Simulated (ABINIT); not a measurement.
# Beyond one shot: ZnSe (Stilleite), part 3 of 3

Wanted: G0W0 and self-consistent gaps of ZnSe (Stilleite), with the cost of the cycles.

ABINIT 10.8.3; LDA and many-body steps on it, plane waves. Known limits of the many-body steps: not at the basis limit; no spin-orbit coupling; coarse k mesh.

So far. Step 11 (QSGW, cycle 3): Against the cycle before, the gap moves by +0.076 eV.

## Step 14: QSGW, cycle 4

This step: QSGW on LDA, plane waves, norm-conserving pseudopotentials.

run.abi reads:

```
acell 3*1.0 Angstrom
rprim 
  -0.000000000000 2.833800000000 2.833800000000
  2.833800000000 -0.000000000000 2.833800000000
  2.833800000000 2.833800000000 0.000000000000
ntypat 2
znucl 30 34
natom 2
typat 1 2
xred 
  0.000000000000 0.000000000000 0.000000000000
  0.250000000000 0.250000000000 0.250000000000
pp_dirpath "pseudos"
pseudos "Zn.upf, Se.upf"
ecut 48
ngkpt 4 4 4
nshiftk 1
shiftk 0 0 0
kptopt 1
chksymbreak 0
istwfk *1
occopt 1
irdwfk 1
optdriver 4
nband 107
gwcalctyp 28
ecutsigx 48
symsigma 0
nkptgw 8
kptgw 
  0.0000000000 0.0000000000 0.0000000000
  0.2500000000 0.0000000000 0.0000000000
  0.5000000000 0.0000000000 0.0000000000
  0.2500000000 0.2500000000 0.0000000000
  0.5000000000 0.2500000000 0.0000000000
  -0.2500000000 0.2500000000 0.0000000000
  0.5000000000 0.5000000000 0.0000000000
  -0.2500000000 0.5000000000 0.2500000000
bdgw 
  15 32
  15 32
  15 32
  15 32
  15 32
  15 32
  15 32
  15 32
ecuteps 6.1
irdscr 1
ppmodel 1
irdqps 1
rhoqpmix 0.3
indata_prefix "in"
outdata_prefix "out"
tmpdata_prefix "tmp"
```

The run is started by

```sh
$ OMP_NUM_THREADS=1 mpirun -n 4 abinit run.abi > log
```

Numbers of over 12 decimals in the logs are rounded to 6 here.

The log of the run:

```text
.Version 10.8.3 of ABINIT. v10.8.2 released Aug 2026.

 Symmetries : space group F-4 3 m (#216); Bravais cF (face-center cubic)
[... echo of the input left out ...]
== DATASET  1 ==================================================================
-   mpi_nproc: 4, omp_nthreads: 1 (-1 if OMP is not activated)

--- !DatasetInfo
iteration_state: {dtset: 1, }
dimensions: {natom: 2, nkpt: 8, mband: 107, nsppol: 1, nspinor: 1, nspden: 1, mpw: 4910, }
cutoff_energies: {ecut:  48.0, pawecutdg:  -1.0, }
[...]
.  kptgw no:  3; Maximum DeltaE = (   0.039  -0.011) for band index: 14
[...]
.  kptgw no:  7; Maximum DeltaE = (  -0.007   0.000) for band index: 18
.  kptgw no:  8; Maximum DeltaE = (   0.077  -0.010) for band index: 14

== END DATASET(S) ==============================================================
================================================================================

 -outvars: echo values of variables after computation  --------
           etotal      0.0000000000E+00
            nband         107
             nkpt           8
          spgroup         216
 [... the other variables as echoed above ...]

 Calculation completed.
```

Elapsed: 6.1 min, on 4 MPI ranks of Arm Neoverse V1, shared host; peak memory 1.9 GiB; 24 min of CPU time.

This step gave:

* quasiparticle gap on the mesh: 2.473 eV
* gap of the density functional on the mesh: 1.028 eV
* k of the valence top: 0, 0, 0
* k of the conduction bottom: 0, 0, 0
* least direct quasiparticle gap on the computed points: 2.473 eV

Against the cycle before, the gap moves by +0.023 eV.

## Step 15: Screening, 4×4×4 mesh, 107 bands, screening to 166 eV

This step: RPA screening on LDA, plane waves, norm-conserving pseudopotentials.

run.abi reads:

```
acell 3*1.0 Angstrom
rprim 
  -0.000000000000 2.833800000000 2.833800000000
  2.833800000000 -0.000000000000 2.833800000000
  2.833800000000 2.833800000000 0.000000000000
ntypat 2
znucl 30 34
natom 2
typat 1 2
xred 
  0.000000000000 0.000000000000 0.000000000000
  0.250000000000 0.250000000000 0.250000000000
pp_dirpath "pseudos"
pseudos "Zn.upf, Se.upf"
ecut 48
ngkpt 4 4 4
nshiftk 1
shiftk 0 0 0
kptopt 1
chksymbreak 0
istwfk *1
occopt 1
irdwfk 1
optdriver 3
nband 107
ecuteps 6.1
inclvkb 2
awtr 1
symchi 1
gwcalctyp 28
mbpt_sciss 1.449 eV
nqptdm 1
qptdm 
  0 0 0
indata_prefix "in"
outdata_prefix "out"
tmpdata_prefix "tmp"
```

The log of the run:

```text
.Version 10.8.3 of ABINIT. v10.8.2 released Aug 2026.

 Symmetries : space group F-4 3 m (#216); Bravais cF (face-center cubic)
[... echo of the input left out ...]
== DATASET  1 ==================================================================
-   mpi_nproc: 4, omp_nthreads: 1 (-1 if OMP is not activated)

--- !DatasetInfo
iteration_state: {dtset: 1, }
dimensions: {natom: 2, nkpt: 8, mband: 107, nsppol: 1, nspinor: 1, nspden: 1, mpw: 4910, }
cutoff_energies: {ecut:  48.0, pawecutdg:  -1.0, }
[...]
[... chi0 elements left out ...]
 For q-point:  0.000010 0.000020 0.000030
  dielectric constant =  11.4768
  dielectric constant without local fields =  12.1536

  Average fulfillment of the sum rule on Im[epsilon] for q-point    1 :     35.29  [%]
[... wings left out ...]
== END DATASET(S) ==============================================================
================================================================================

 -outvars: echo values of variables after computation  --------
           etotal      0.0000000000E+00
            nband         107
             nkpt           8
          spgroup         216
 [... the other variables as echoed above ...]

 Calculation completed.
```

Elapsed: 11 s, on 4 MPI ranks; peak memory 1 GiB; 45 s of CPU time.

This step gave:

* ε∞ with local fields, on this mesh, along the program's q direction: 11.48
* the same without local fields: 12.15
* plasma frequency: 36.51 eV
* plane waves in the screening matrix: 229

This screening uses the functional's bands under a rigid shift, the mean opening of the cycle before.

## Step 16: Screening, 4×4×4 mesh, 107 bands, screening to 166 eV

This step: RPA screening on LDA from quasiparticle energies and orbitals, plane waves, norm-conserving pseudopotentials.

run.abi: that of step 15 with these lines changed.

```diff
@@ -29,7 +29,13 @@
 symchi 1
+irdqps 1
 gwcalctyp 28
-mbpt_sciss 1.449 eV
-nqptdm 1
+nqptdm 7
 qptdm 
-  0 0 0
+  0.2500000000 0.0000000000 0.0000000000
+  0.5000000000 0.0000000000 0.0000000000
+  0.2500000000 0.2500000000 0.0000000000
+  0.5000000000 0.2500000000 0.0000000000
+  -0.2500000000 0.2500000000 0.0000000000
+  0.5000000000 0.5000000000 0.0000000000
+  -0.2500000000 0.5000000000 0.2500000000
 indata_prefix "in"
```

mrgscr.stdin reads:

```
2
merged
q0_SCR
out_SCR
1
```

The run is started by

```sh
$ OMP_NUM_THREADS=1 mpirun -n 4 abinit run.abi > log; mrgscr < mrgscr.stdin
```

The log of the run:

```text
.Version 10.8.3 of ABINIT. v10.8.2 released Aug 2026.

 Symmetries : space group F-4 3 m (#216); Bravais cF (face-center cubic)
[... echo of the input left out ...]
== DATASET  1 ==================================================================
-   mpi_nproc: 4, omp_nthreads: 1 (-1 if OMP is not activated)

--- !DatasetInfo
iteration_state: {dtset: 1, }
dimensions: {natom: 2, nkpt: 8, mband: 107, nsppol: 1, nspinor: 1, nspden: 1, mpw: 4910, }
cutoff_energies: {ecut:  48.0, pawecutdg:  -1.0, }
[...]
q-point number  1        q = ( 0.250000, 0.000000, 0.000000) [r.l.u.]
--------------------------------------------------------------------------------
[... chi0 elements left out ...]
  Average fulfillment of the sum rule on Im[epsilon] for q-point    2 :     43.62  [%]

--------------------------------------------------------------------------------
  q-point number  2        q = ( 0.500000, 0.000000, 0.000000) [r.l.u.]
--------------------------------------------------------------------------------
[... chi0 elements left out ...]
  Average fulfillment of the sum rule on Im[epsilon] for q-point    3 :     39.84  [%]

 [... 5 further q-points ...]
```

Wall time 44 s (4 MPI ranks); peak memory 1.1 GiB.

Numbers from this step:

```yaml
plasma_frequency: 36.51 eV
plane_waves_in_the_screening_matrix: 229
```

This screening reads the quasiparticle levels of the cycle before.

## Step 17: QSGW, cycle 5

This step: QSGW on LDA, plane waves, norm-conserving pseudopotentials.

run.abi: that of step 16 with these lines changed.

```diff
@@ -23,12 +23,10 @@
 irdwfk 1
-optdriver 3
+optdriver 4
 nband 107
-ecuteps 6.1
-inclvkb 2
-awtr 1
-symchi 1
-irdqps 1
 gwcalctyp 28
-nqptdm 7
-qptdm 
+ecutsigx 48
+symsigma 0
+nkptgw 8
+kptgw 
+  0.0000000000 0.0000000000 0.0000000000
   0.2500000000 0.0000000000 0.0000000000
@@ -40,2 +38,16 @@
   -0.2500000000 0.5000000000 0.2500000000
+bdgw 
+  15 32
+  15 32
+  15 32
+  15 32
+  15 32
+  15 32
+  15 32
+  15 32
+ecuteps 6.1
+irdscr 1
+ppmodel 1
+irdqps 1
+rhoqpmix 0.3
 indata_prefix "in"
```

The run is started by

```sh
$ OMP_NUM_THREADS=1 mpirun -n 4 abinit run.abi > log
```

The log of the run:

```text
.Version 10.8.3 of ABINIT. v10.8.2 released Aug 2026.

 Symmetries : space group F-4 3 m (#216); Bravais cF (face-center cubic)
[... echo of the input left out ...]
== DATASET  1 ==================================================================
-   mpi_nproc: 4, omp_nthreads: 1 (-1 if OMP is not activated)

--- !DatasetInfo
iteration_state: {dtset: 1, }
dimensions: {natom: 2, nkpt: 8, mband: 107, nsppol: 1, nspinor: 1, nspden: 1, mpw: 4910, }
cutoff_energies: {ecut:  48.0, pawecutdg:  -1.0, }
[...]
.  kptgw no:  3; Maximum DeltaE = (   0.007   0.000) for band index: 16
[...]
.  kptgw no:  7; Maximum DeltaE = (   0.007   0.000) for band index: 18
.  kptgw no:  8; Maximum DeltaE = (  -0.019  -0.005) for band index: 14

== END DATASET(S) ==============================================================
================================================================================

 -outvars: echo values of variables after computation  --------
           etotal      0.0000000000E+00
            nband         107
             nkpt           8
          spgroup         216
 [... the other variables as echoed above ...]

 Calculation completed.
```

Wall time 5.9 min (4 MPI ranks); peak memory 1.9 GiB.

This step gave:

| Quantity | Value |
| --- | --- |
| quasiparticle gap on the mesh | 2.471 eV |
| gap of the density functional on the mesh | 1.028 eV |
| k of the valence top | 0, 0, 0 |
| k of the conduction bottom | 0, 0, 0 |
| least direct quasiparticle gap on the computed points | 2.471 eV |

Against the cycle before, the gap moves by −0.002 eV.

## Step 18: The runs together

Times are wall times on 4 MPI ranks of Arm Neoverse V1, shared host. The host was busy with other work, so they are no guide to cost. A run's time includes the screening step that it read.

```tsv
run	mesh	bands	screening cutoff (eV)	DFT gap (eV)	gap on the mesh (eV)	direct (eV)	ε∞ used	time
G0W0	4×4×4	107	166	1.028	1.989	1.989	19.53	85 s
QSGW, cycle 1	4×4×4	107	166	1.028	2.192	2.192	19.53	7.7 min
QSGW, cycle 2	4×4×4	107	166	1.028	2.374	2.374	12.32	7.5 min
QSGW, cycle 3	4×4×4	107	166	1.028	2.450	2.450	11.74	7.2 min
QSGW, cycle 4	4×4×4	107	166	1.028	2.473	2.473	11.54	7.1 min
QSGW, cycle 5	4×4×4	107	166	1.028	2.471	2.471	11.48	6.8 min
```

## Step 19: What came out

| Property | Result |
| --- | --- |
| G0W0 | 1.989 eV |
| QSGW, cycle 1 | 2.192 eV |
| QSGW, cycle 2 | 2.374 eV |
| QSGW, cycle 3 | 2.450 eV |
| QSGW, cycle 4 | 2.473 eV |
| QSGW, cycle 5 | 2.471 eV |
| known limits | not at the basis limit; no spin-orbit coupling; coarse k mesh |

Only the bands that the input lists are updated; the others, empty or deep, keep the functional's energies or take a rigid shift. QSGW ends at 2.47 eV, +0.48 eV from G0W0, after 5 cycles that took 35 min beside the first screening; the last moved the gap by 0.002 eV. Against experiment, by QSGW, cycle 5: the direct gap of 2.47 eV lies −0.22 eV from the measured 2.695 ± 0.003 eV (exciton, 300 K, 2023). An exciton line or allowed optical edge lies below the quasiparticle gap by the binding energy; a forbidden edge can push the onset above it. These are gaps on the mesh, at modest bands and cutoff. The calculation has static nuclei and no excitons; a measured gap holds zero-point and thermal motion, which mostly lowers it. Bands and cutoff are finite, so the gap is not at the basis limit. The miss can reach some tenths of an eV and take either sign; the mesh is an error of its own. The 4×4×4 mesh is coarse for this cell, which bears on the long-range parts of exchange and screening. In the updated screening the q = 0 part is built from Kohn-Sham bands under a rigid shift, the other q from the quasiparticle levels. The many-body steps are scalar-relativistic: spin-orbit coupling is not in them.

[Paths, hosts, dates, memory and timing lines, banners, echoed tables and standing remarks are left out of the program output.]

[Logs are printed without paths, hosts, clocks, repeated set-up lines and the standing remarks that a program may print on its own settings, such as how far it seeks lower states.]

[Runs of the session that timed out or met a known fault of the program may be left out.]

[Hosts, paths, dates, database ids (printed as entryN), source tags and the programs' standing remarks are cut or masked in the printed files.]

[G0W0 gaps are taken among the corrected bands and points alone; a level outside them can change the order at an edge.]

[Where the unnamed code stands beside ABINIT at settings called matched, ABINIT's density can come from a denser mesh and the files from another edition; pairs whose starting gaps differed by over 0.03 eV were left out, so agreement reads better than it is.]
